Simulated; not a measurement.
## Resistance of the fcc Cu(111) / fcc Pd(111) interface, two mixed layers, 2x2

What does intermixing do to the resistance of the fcc Cu(111) / fcc Pd(111) interface, two mixed layers, 2x2? Experiment: current-perpendicular-to-plane resistances of sputtered multilayers at 4.2 K give 2AR = 0.9 ± 0.1 fΩ m² (J. Bass, CPP magnetoresistance of magnetic multilayers: a critical review, arXiv:1511.07387 (2015), Table 10). Those interfaces are textured, rough and intermixed over some layers.

Program: an electronic-structure code. Level of theory: plane-wave DFT, PBE, PAW files; ballistic transport by layer matching (Landauer), zero bias. Results are calculated unless marked as measured.

## (1) The starting structure

The cell holds 72 atoms: 36 Cu and 36 Pd. Cell: a = 5.307 Å, b = 5.307 Å, c = 39.153 Å, α = 90.0°, β = 90.0°, γ = 120.0°. It derives from Cu and Pd. Regions: Cu, 36 atoms (34 Cu and 2 Pd); Pd, 36 atoms (2 Cu and 34 Pd). The structure's axis is c.

## (2) Transmission: mixed layers, first draw

Sputtered interfaces are intermixed. The two layers next to the interface are filled half and half at random in a 2×2 cell. Energies from -0.06 to 0.06 eV in steps of 0.04 eV are too few for the program's thermal sum, so it prints no conductance; for a metal the transmission near the Fermi level serves, at a fraction of the cost.

File input.yaml:

```yaml
crystal:
  lattice:
    - [5.3066666872, 0.0, 0.0]
    - [-2.6533333436, 4.5957081605, 0.0]
    - [0.0, 0.0, 39.1527780353]
  atoms:
    - { symbol: Cu, position: [0.0, 0.0, 0.0255409718] }
    - { symbol: Cu, position: [0.0, 0.5, 0.0255409718] }
    - { symbol: Cu, position: [0.5, 0.0, 0.0255409718] }
    - { symbol: Cu, position: [0.5, 0.5, 0.0255409718] }
    - { symbol: Cu, position: [0.1666666667, 0.3333333333, 0.0750145878] }
    - { symbol: Cu, position: [0.1666666667, 0.8333333333, 0.0750145878] }
    - { symbol: Cu, position: [0.6666666667, 0.3333333333, 0.0750145878] }
    - { symbol: Cu, position: [0.6666666667, 0.8333333333, 0.0750145878] }
    - { symbol: Cu, position: [0.3333333333, 0.1666666667, 0.1244882038] }
    - { symbol: Cu, position: [0.3333333333, 0.6666666667, 0.1244882038] }
    - { symbol: Cu, position: [0.8333333333, 0.1666666667, 0.1244882038] }
    - { symbol: Cu, position: [0.8333333333, 0.6666666667, 0.1244882038] }
    - { symbol: Cu, position: [0.0, 0.0, 0.1739618197] }
    - { symbol: Cu, position: [0.0, 0.5, 0.1739618197] }
    - { symbol: Cu, position: [0.5, 0.0, 0.1739618197] }
    - { symbol: Cu, position: [0.5, 0.5, 0.1739618197] }
    - { symbol: Cu, position: [0.1666666667, 0.3333333333, 0.2234354357] }
    - { symbol: Cu, position: [0.1666666667, 0.8333333333, 0.2234354357] }
    - { symbol: Cu, position: [0.6666666667, 0.3333333333, 0.2234354357] }
    - { symbol: Cu, position: [0.6666666667, 0.8333333333, 0.2234354357] }
    - { symbol: Cu, position: [0.3333333333, 0.1666666667, 0.2729090517] }
    - { symbol: Cu, position: [0.3333333333, 0.6666666667, 0.2729090517] }
    - { symbol: Cu, position: [0.8333333333, 0.1666666667, 0.2729090517] }
    - { symbol: Cu, position: [0.8333333333, 0.6666666667, 0.2729090517] }
    - { symbol: Cu, position: [0.0, 0.0, 0.3223826677] }
    - { symbol: Cu, position: [0.0, 0.5, 0.3223826677] }
    - { symbol: Cu, position: [0.5, 0.0, 0.3223826677] }
    - { symbol: Cu, position: [0.5, 0.5, 0.3223826677] }
    - { symbol: Cu, position: [0.1666666667, 0.3333333333, 0.3718562837] }
    - { symbol: Cu, position: [0.1666666667, 0.8333333333, 0.3718562837] }
    - { symbol: Cu, position: [0.6666666667, 0.3333333333, 0.3718562837] }
    - { symbol: Cu, position: [0.6666666667, 0.8333333333, 0.3718562837] }
    - { symbol: Cu, position: [0.3333333333, 0.1666666667, 0.4213298996] }
    - { symbol: Cu, position: [0.3333333333, 0.6666666667, 0.4213298996] }
    - { symbol: Pd, position: [0.8333333333, 0.1666666667, 0.4213298996] }
    - { symbol: Pd, position: [0.8333333333, 0.6666666667, 0.4213298996] }
    - { symbol: Cu, position: [0.0, 0.0, 0.4768854552] }
    - { symbol: Pd, position: [0.0, 0.5, 0.4768854552] }
    - { symbol: Pd, position: [0.5, 0.0, 0.4768854552] }
    - { symbol: Cu, position: [0.5, 0.5, 0.4768854552] }
    - { symbol: Pd, position: [0.1666666667, 0.3333333333, 0.5385229503] }
    - { symbol: Pd, position: [0.1666666667, 0.8333333333, 0.5385229503] }
    - { symbol: Pd, position: [0.6666666667, 0.3333333333, 0.5385229503] }
    - { symbol: Pd, position: [0.6666666667, 0.8333333333, 0.5385229503] }
    - { symbol: Pd, position: [0.3333333333, 0.1666666667, 0.6001604455] }
    - { symbol: Pd, position: [0.3333333333, 0.6666666667, 0.6001604455] }
    - { symbol: Pd, position: [0.8333333333, 0.1666666667, 0.6001604455] }
    - { symbol: Pd, position: [0.8333333333, 0.6666666667, 0.6001604455] }
    - { symbol: Pd, position: [0.0, 0.0, 0.6617979406] }
    - { symbol: Pd, position: [0.0, 0.5, 0.6617979406] }
    - { symbol: Pd, position: [0.5, 0.0, 0.6617979406] }
    - { symbol: Pd, position: [0.5, 0.5, 0.6617979406] }
    - { symbol: Pd, position: [0.1666666667, 0.3333333333, 0.7234354357] }
    - { symbol: Pd, position: [0.1666666667, 0.8333333333, 0.7234354357] }
    - { symbol: Pd, position: [0.6666666667, 0.3333333333, 0.7234354357] }
    - { symbol: Pd, position: [0.6666666667, 0.8333333333, 0.7234354357] }
    - { symbol: Pd, position: [0.3333333333, 0.1666666667, 0.7850729309] }
    - { symbol: Pd, position: [0.3333333333, 0.6666666667, 0.7850729309] }
    - { symbol: Pd, position: [0.8333333333, 0.1666666667, 0.7850729309] }
    - { symbol: Pd, position: [0.8333333333, 0.6666666667, 0.7850729309] }
    - { symbol: Pd, position: [0.0, 0.0, 0.846710426] }
    - { symbol: Pd, position: [0.0, 0.5, 0.846710426] }
    - { symbol: Pd, position: [0.5, 0.0, 0.846710426] }
    - { symbol: Pd, position: [0.5, 0.5, 0.846710426] }
    - { symbol: Pd, position: [0.1666666667, 0.3333333333, 0.9083479211] }
    - { symbol: Pd, position: [0.1666666667, 0.8333333333, 0.9083479211] }
    - { symbol: Pd, position: [0.6666666667, 0.3333333333, 0.9083479211] }
    - { symbol: Pd, position: [0.6666666667, 0.8333333333, 0.9083479211] }
    - { symbol: Pd, position: [0.3333333333, 0.1666666667, 0.9699854163] }
    - { symbol: Pd, position: [0.3333333333, 0.6666666667, 0.9699854163] }
    - { symbol: Pd, position: [0.8333333333, 0.1666666667, 0.9699854163] }
    - { symbol: Pd, position: [0.8333333333, 0.6666666667, 0.9699854163] }
kpoints:
  mp_grid: { grid: [5, 5, 1] }
hamiltonian:
  xc: pbe
scf:
  occupations: { method: fermi_dirac, width: 0.1 }
output:
  transmission:
    leads: [[12, 16], [52, 56]]
    kmesh: [16, 16]
    e_range: [-0.06, 0.06]
    de: 0.04
  write_potential: true
  write_density: true
  volumetric_format: npy
  elf: true
```

Command:

```console
> dft run input.yaml --threads 4 --pin off --max-ram 15360MiB --backend cpu --events-out ev --progress --plain --runs-dir out
```

Numbers of over 12 decimals in the logs are rounded to 6 here.

Output:

```text
Engine: dft, aarch64-unknown-linux-gnu
Pseudopotentials: kind: paw
Pseudopotential: Cu, paw, valence charge 19, recommended cutoff 420 eV (normal), Cu.paw
Pseudopotential: Pd, paw, valence charge 18, recommended cutoff 420 eV (normal), Pd.paw
Functional definition: PBE
  parameter kappa = 0.804
  parameter beta = 0.066725
  exchange = pbe_x(kappa = kappa, mu = beta*pi^2/3)
  correlation = pbe_c(beta = beta)
Crystal: 72 atoms, lattice volume = 954.854 Å³
Basis set: ecut = 420 eV, 18629 PW (Γ)
Bands: 800, of which v1, the nominal top of the filled ones, is band 666 counted from 1 (665 counted from 0)
Symmetry: 1 space group operations
Space group: P1 (ITA 1), of the structure as read, at distance tolerance 9.8e-5 Å
k-points: 13 of 25 (time reversal used)
Non-local potential: Cu, projectors of the file, l = 0: 3, l = 1: 2, l = 2: 3, l = 3: 1
Non-local potential: Pd, projectors of the file, l = 0: 2, l = 1: 2, l = 2: 2, l = 3: 1
PAW form: soft (Blöchl's): semilocal exchange-correlation on the pseudo side does not see the compensation charge
PAW one-centre angular grid: Cu, 590 points (default); XC on 64 Gauss nodes
PAW one-centre angular grid: Pd, 590 points (default); XC on 64 Gauss nodes
Initial density: superposition of atomic densities (neutral atoms: chi_scale 0, normalization atom), corrected by the library's trained network
Initial wavefunctions: pseudopotential atomic-orbital guess
Functional: x = pbe(κ = 0.804, μ = 0.219515), c = pbe(β = 0.066725)
SCF iter   1: F=—  HF=-489528.849847 eV  |F-HF|=—  |Δ(HF+E_count)|=         —  Δρ=2.12e-2  dr2=3.66e2  ethr=1.77e-3  ⟨swp⟩=5.2  Hψ=36464  notcnv=0  defer=787
preconditioner: auto → Kerker (q_TF=auto, 2.884 Å⁻¹)  [metal: Δε(μ)=0.025 eV  Ē_g=9.421 eV  σ=0.100 eV  W_gap=0.06  n_scr=412 (ndim 8)  ℏωp=33.0 eV  f_vac=0.000  D(μ)=66.30/eV (n_scr^D=662)]
SCF iter   2: F=—  HF=-489528.196917 eV  |F-HF|=—  |Δ(HF+E_count)|=   6.53e-1  Δρ=9.24e-3  dr2=1.68e2  ethr=1.77e-3  ⟨swp⟩=1.8  Hψ=12092  notcnv=0  defer=819
SCF iter   3: F=—  HF=-489527.694762 eV  |F-HF|=—  |Δ(HF+E_count)|=   5.02e-1  Δρ=9.48e-3  dr2=4.09e1  ethr=1.77e-3  ⟨swp⟩=2.1  Hψ=9472  notcnv=0  defer=819
SCF iter   4: F=—  HF=-489527.476725 eV  |F-HF|=—  |Δ(HF+E_count)|=   2.18e-1  Δρ=4.17e-3  dr2=5.83e-1  ethr=1.77e-3  ⟨swp⟩=1.6  Hψ=11816  notcnv=0  defer=785
SCF iter   5: F=—  HF=-489527.456958 eV  |F-HF|=—  |Δ(HF+E_count)|=   1.98e-2  Δρ=1.94e-3  dr2=8.82e-1  ethr=4.38e-5  ⟨swp⟩=2.0  Hψ=13203  notcnv=0  defer=878
SCF iter   6: F=—  HF=-489527.448423 eV  |F-HF|=—  |Δ(HF+E_count)|=   8.53e-3  Δρ=3.26e-4  dr2=8.38e-3  ethr=4.38e-5  ⟨swp⟩=1.0  Hψ=9159  notcnv=0  defer=878
SCF iter   7: F=—  HF=-489527.448405 eV  |F-HF|=—  |Δ(HF+E_count)|=   1.86e-5  Δρ=2.69e-4  dr2=5.42e-3  ethr=6.29e-7  ⟨swp⟩=2.2  Hψ=13314  notcnv=0  defer=878
SCF iter   8: F=—  HF=-489527.448288 eV  |F-HF|=—  |Δ(HF+E_count)|=   1.17e-4  Δρ=1.86e-4  dr2=1.41e-3  ethr=4.07e-7  ⟨swp⟩=1.8  Hψ=10164  notcnv=0  defer=878
SCF iter   9: F=—  HF=-489527.448176 eV  |F-HF|=—  |Δ(HF+E_count)|=   1.11e-4  Δρ=4.22e-5  dr2=3.59e-4  ethr=1.06e-7  ⟨swp⟩=2.0  Hψ=10537  notcnv=0  defer=878
SCF iter  10: F=—  HF=-489527.448180 eV  |F-HF|=—  |Δ(HF+E_count)|=   4.00e-6  Δρ=2.08e-5  dr2=1.35e-4  ethr=2.69e-8  ⟨swp⟩=1.2  Hψ=9301  notcnv=0  defer=878
SCF iter  11: F=—  HF=-489527.448199 eV  |F-HF|=—  |Δ(HF+E_count)|=   1.89e-5  Δρ=1.16e-5  dr2=5.09e-6  ethr=1.01e-8  ⟨swp⟩=1.2  Hψ=9210  notcnv=0  defer=878
SCF iter  12: F=—  HF=-489527.449671 eV  |F-HF|=—  |Δ(HF+E_count)|=   1.47e-3  Δρ=8.58e-6  dr2=2.54e-6  ethr=3.82e-10  ⟨swp⟩=2.0  Hψ=17756  notcnv=0  defer=855
SCF iter  13: F=—  HF=-489527.449671 eV  |F-HF|=—  |Δ(HF+E_count)|=   1.05e-7  Δρ=3.06e-6  dr2=2.34e-7  ethr=1.91e-10  ⟨swp⟩=2.0  Hψ=17080  notcnv=0  defer=855
SCF iter  14: F=-489527.449671 eV  HF=-489527.449671 eV  |F-HF|=1.32e-8  |Δ(HF+E_count)|=   3.55e-9  Δρ=7.40e-7  dr2=1.41e-8  ethr=7.51e-12  ⟨swp⟩=7.1  Hψ=35467  notcnv=0
SCF 1 converged in 14 iterations: F = -489527.449671 eV  dr2 = 1.41e-8
  greatest PAW one-centre occupation: 1.000 electrons in one spin orbital (limit 2), on the Cu atom at site 39 (counted from 0), in its partial waves of l = 0
transmission: 455 of 4550 steps passed
transmission: 910 of 4550 steps passed
[...]
transmission: 4550 of 4550 steps passed
SCF converged after 14 iterations
Free energy (F): -489527.449671 eV
Harris-Foulkes:  -489527.449671 eV  (|F-HF|=1.32e-8)
Internal energy: -489525.398268 eV  (E = F + TS)
E sigma→0 (E₀):  -489526.423970 eV
Entropy (-TS):   -2.051404 eV (-28.492 meV/atom)
Fermi energy:    18.491792 eV
--- Per-component energies (eV) ---
  E_band       = -17504.347245
  E_kinetic    = 29332.300796
  E_local      = -405764.474464  (includes V_loc(G=0)·N_el)
  E_nonlocal   = 21866.582805
  E_hartree    = 188507.291026
  E_xc         = -9311.504165
  E_vxc        = -11799.921518  (∫ρ·V_xc dr)
  E_paw        = -194887.566760  (= ΣΔE_a)
  E_vpaw       = -28153.422803  (= ΣTr[D̂ρ^β])
  E_aug_tail   = 0.017880  (compensation charges beyond the density's cutoff)
  E_ewald      = -119268.045387
  E_smearing   = -2.051404  (= −TS)
  E_closure    = -0.000000  (closes the sum)
  Σ components = -489527.449671   (vs F -489527.449671, Δ=0.00e0)
--- Band table (eV; the first three rows and the last of 13) ---
  k-point 0: bands = [... 662 lower, 18.8230, 18.8396, 18.8418, 18.8439, 18.8626, 18.8640, 18.8657, 18.8832, ... 130 higher]
  k-point 1: bands = [... 662 lower, 18.5113, 18.5242, 18.5288, 18.5406, 18.5419, 18.5682, 18.5808, 18.6234, ... 130 higher]
  k-point 2: bands = [... 662 lower, 18.2999, 18.3010, 18.3109, 18.3659, 18.3744, 18.4378, 18.4536, 18.4756, ... 130 higher]
  k-point 12: bands = [... 662 lower, 18.3750, 18.3946, 18.4108, 18.4354, 18.4576, 18.4710, 18.4764, 18.6048, ... 130 higher]
--- Transmission ---
  basis      : 211 plane waves across, 35 finite elements along
  points     : 130, standing for a mesh of 16 x 16
  energies   : 4 from -0.060000 to 0.060000 eV about the Fermi level, 0.040000 eV apart; the leads are filled to 0.000000 eV, and channels, transmission and decay are at -0.020000 eV
  crystal 0  : Cu4, at the sites [12, 16], period 1.9370 Å, over 15.50 Å; its Hamiltonian steps by up to 17.2 meV
    offset         : up to 0.0000 Å between an atom of the period and one for which it stands
    channels       : 3.507812e0 a spin
    conductance    : none, the energies end too early or step too widely for 300 K: set another output.transmission.e_range or a lower de, or, where they end at an eighth of basis.ecutwfc, a higher one
  crystal 1  : Pd4, at the sites [52, 56], period 2.4133 Å, over 19.31 Å; its Hamiltonian steps by up to 1.7 meV
    offset         : up to 0.0000 Å between an atom of the period and one for which it stands
    channels       : 3.625000e0 a spin
    conductance    : none, the energies end too early or step too widely for 300 K: set another output.transmission.e_range or a lower de, or, where they end at an eighth of basis.ecutwfc, a higher one
  junction   : crystal 0 to crystal 1, 8.48 to 27.82 Å
    transmission   : 1.853462e0 a spin
    conductance    : none, the energies end too early or step too widely for 300 K: set another output.transmission.e_range or a lower de, or, where they end at an eighth of basis.ecutwfc, a higher one
```

Elapsed: 37 min, on 4 threads of Arm Neoverse V1, shared host; peak memory 7.9 GiB; 2.4 h of CPU time.

Reading the cycles: dr2 is the Hartree energy of the density residual (eV), the measure of convergence; HF is the Harris–Foulkes estimate of the energy, which meets the free energy F at convergence.

This step gave:

* free energy: -489527.4497 eV
* energy at zero smearing: -489526.4240 eV
* Fermi energy: 18.49 eV
* cell area: 24.39 Å²
* transmission per spin nearest the Fermi level: 1.853
* open channels per spin nearest the Fermi level: 3.508
* open channels per spin, upper lead: 3.625
* step of the lead's potential: 17.2 meV
* step of the upper lead's potential: 1.7 meV

Per spin. The transmission, zone mean by energy, zero at the Fermi level:

```
energy (eV)  transmission, zone mean
    -0.0600                     1.94
    -0.0200                     1.85
     0.0200                     1.82
     0.0600                     1.78
```

Per spin. The open channels, zone mean by energy, zero at the Fermi level:

| energy (eV) | lead | upper lead |
| --- | --- | --- |
| -0.0600 | 3.51 | 3.88 |
| -0.0200 | 3.51 | 3.62 |
| 0.0200 | 3.51 | 3.62 |
| 0.0600 | 3.51 | 3.39 |

Transmission over k1 and k2. At -0.0200 eV from the Fermi level (the log's summary may quote the solved energy on the other side of it).

Ten even steps from '0' (0.97) to '9' (2.77):
```
6567006555665546
6656221555665944
4665643555665994
0025543465110444
5133328833231555
5503385458331555
5555584224846555
5556636212636655
5555648422485555
5555133854583305
5555132338823331
0444011564345520
4499566555346566
6449566555122656
6645566555600765
5664066555660466
```
Columns: k1 (b1) from -0.5 to 0.438; rows upwards: k2 (b2) from -0.5 to 0.438.

Open channels over k1 and k2. At -0.0200 eV from the Fermi level (the log's summary may quote the solved energy on the other side of it).

Ten even steps from '_' (3.00) to '@' (4.00):
```
@@@@@@________@@@@@@____________
__@@@@@@______@@@@@@____________
____@@@@@@____@@@@@@____________
______@@@@@@@@@@@@@@____________
________@@@@@@@@@@@@____________
________@@@@@@@@@@@@@@__________
@@@@@@@@@@@@@@@@@@@@@@@@@@@@@@@@
@@@@@@@@@@@@@@@@@@@@@@@@@@@@@@@@
@@@@@@@@@@@@@@@@@@@@@@@@@@@@@@@@
____________@@@@@@@@@@@@@@______
______________@@@@@@@@@@@@______
______________@@@@@@@@@@@@@@____
______________@@@@@@____@@@@@@__
______________@@@@@@______@@@@@@
@@____________@@@@@@________@@@@
@@@@__________@@@@@@__________@@
```
Columns: k1 (b1) from -0.5 to 0.438; rows upwards: k2 (b2) from -0.5 to 0.438.

ELF in the ca plane at fractional y = 0.000, with atoms of Cu and Pd within 0.2 Å of it. It is the smooth field of the valence electrons, not physical close to the nuclei.

Ten even steps from '0' (0.15) to '9' (0.86), each cell a mean:
```
11111011101651011000000010037400000000000000
00010000000100000000011100001000001110000110
00000000010000100000123310000000013320002331
00000000011001100000124310000000023320002332
00000000000000000000112200123210012210001221
00011001100330010000001001254530000000000000
11111111102982011100001111342441001000000000
11111111101651011000000111343441000000000000
00010000100110000000000000244420001110000110
00000000010000100000000000011100013320002331
00000000011001100000000000000000023320002332
00000000000000000000000000000000012210001221
00011000100320010000000010013200000000000000
11111111102982011100001110049610011100000010
```
Columns run along c (16.0 Å, from fractional 0.22 to 0.63 of the cell), rows up along a (5.3 Å). Atoms in or near the plane, at fractional coordinates: Cu at (0.32, 0.00), Cu at (0.32, 0.50), Cu at (0.48, 0.00), Pd at (0.48, 0.50).

Electrostatic potential energy in the ca plane at fractional y = 0.000, with atoms of Cu and Pd within 0.2 Å of it. With pseudopotentials it is smooth inside the atoms' cores, unlike the true potential.

Values in eV, 8 rows by 16 columns, each cell a mean:
```
 18  20  18   5 -22  15  18  19  17   8 -22  15  17  19  19  17
  5  16   6  18  15  15   7  11   2  19  15  20   3  12  12   2
 10  17  10  16   7  16  10  13   7  15   3  18   7  14  15   7
 19  21  19   1 -29  14  20  20  19   0 -31  11  19  20  20  19
 18  20  18   5 -22  15  18  20  19   5 -25  13  17  19  20  17
  5  16   6  18  15  15   7  14   8  18  13  20   3  12  12   2
 10  17  10  16   7  16  11  16  11  17   7  19   7  14  15   7
 19  21  19   1 -29  14  20  21  19   4 -29  13  19  20  20  19
```
Columns run along c (16.0 Å, from fractional 0.22 to 0.63 of the cell; values clipped at the 3rd and 97th percentile), rows up along a (5.3 Å). Atoms in or near the plane, at fractional coordinates: Cu at (0.32, 0.00), Cu at (0.32, 0.50), Cu at (0.48, 0.00), Pd at (0.48, 0.50).

Valence density in the ca plane at fractional y = 0.000, with atoms of Cu and Pd within 0.2 Å of it. It is the smooth field of the valence electrons, not physical close to the nuclei.

Ten steps, logarithmic in the rise over the least value, from '0' (0 e/Å³) to '9' (53 e/Å³), each cell a mean:
```
00000000014884100000000000268730000000000000
00000000002331000000011100024310001110000110
11100111000000001110122210000000012210001221
12100121000000001210123210000000012320002331
11000011001210001100012100123210011210001221
00000000013663000000000000256530000000000000
00000000015995100000000001367641000000000000
00000000014884100000000001366641000000000000
00000000002431000000000000134420001110000110
11100111000000001110011100011100012210001221
12100121000000001210012100000000012320002331
11000011001210001100001100012100011210001221
00000000013663000000000000146520000000000000
00000000015995100000000000279830000000000000
```
Columns run along c (16.0 Å, from fractional 0.22 to 0.63 of the cell), rows up along a (5.3 Å). Atoms in or near the plane, at fractional coordinates: Cu at (0.32, 0.00), Cu at (0.32, 0.50), Cu at (0.48, 0.00), Pd at (0.48, 0.50).

Over the solved energies the transmission per spin lies between 1.78 and 1.94, out of 3.51 channels of the lead on average (up to 3.51).

## (3) Resistance: mixed layers, first draw

This step: plane-wave DFT, PBE, PAW files; ballistic transport by layer matching (Landauer), zero bias; specific resistance of one interface, 1/T less the mean of the leads' 1/N.

This step gave:

```yaml
area_resistance: 0.8214 fΩ m²
t_over_the_leads_mean_channel_count: 0.5176
twice_the_interface_resistance_2ar_or_2ar_star_for_magnets: 1.643 fΩ m²
```

Twice the interface resistance is 1.64 fΩ m² here, against 0.9 measured.

By hand, with T and the leads' channels N averaged over the energies near the Fermi level: RA = A (h/2e²)(1/T − ½[1/N₁ + 1/N₂]) = 24.39×10⁻²⁰ m² × 12 906 Ω × (1/1.848 − ½[1/3.508 + 1/3.631]) = 0.821 fΩ m².

(Part 1 of 2 ends here.)

[Logs are printed without paths, hosts, clocks, repeated set-up lines and the standing remarks that a program may print on its own settings, such as how far it seeks lower states.]

[Hosts, paths, dates, database ids (printed as entryN), source tags and the programs' standing remarks are cut or masked in the printed files.]
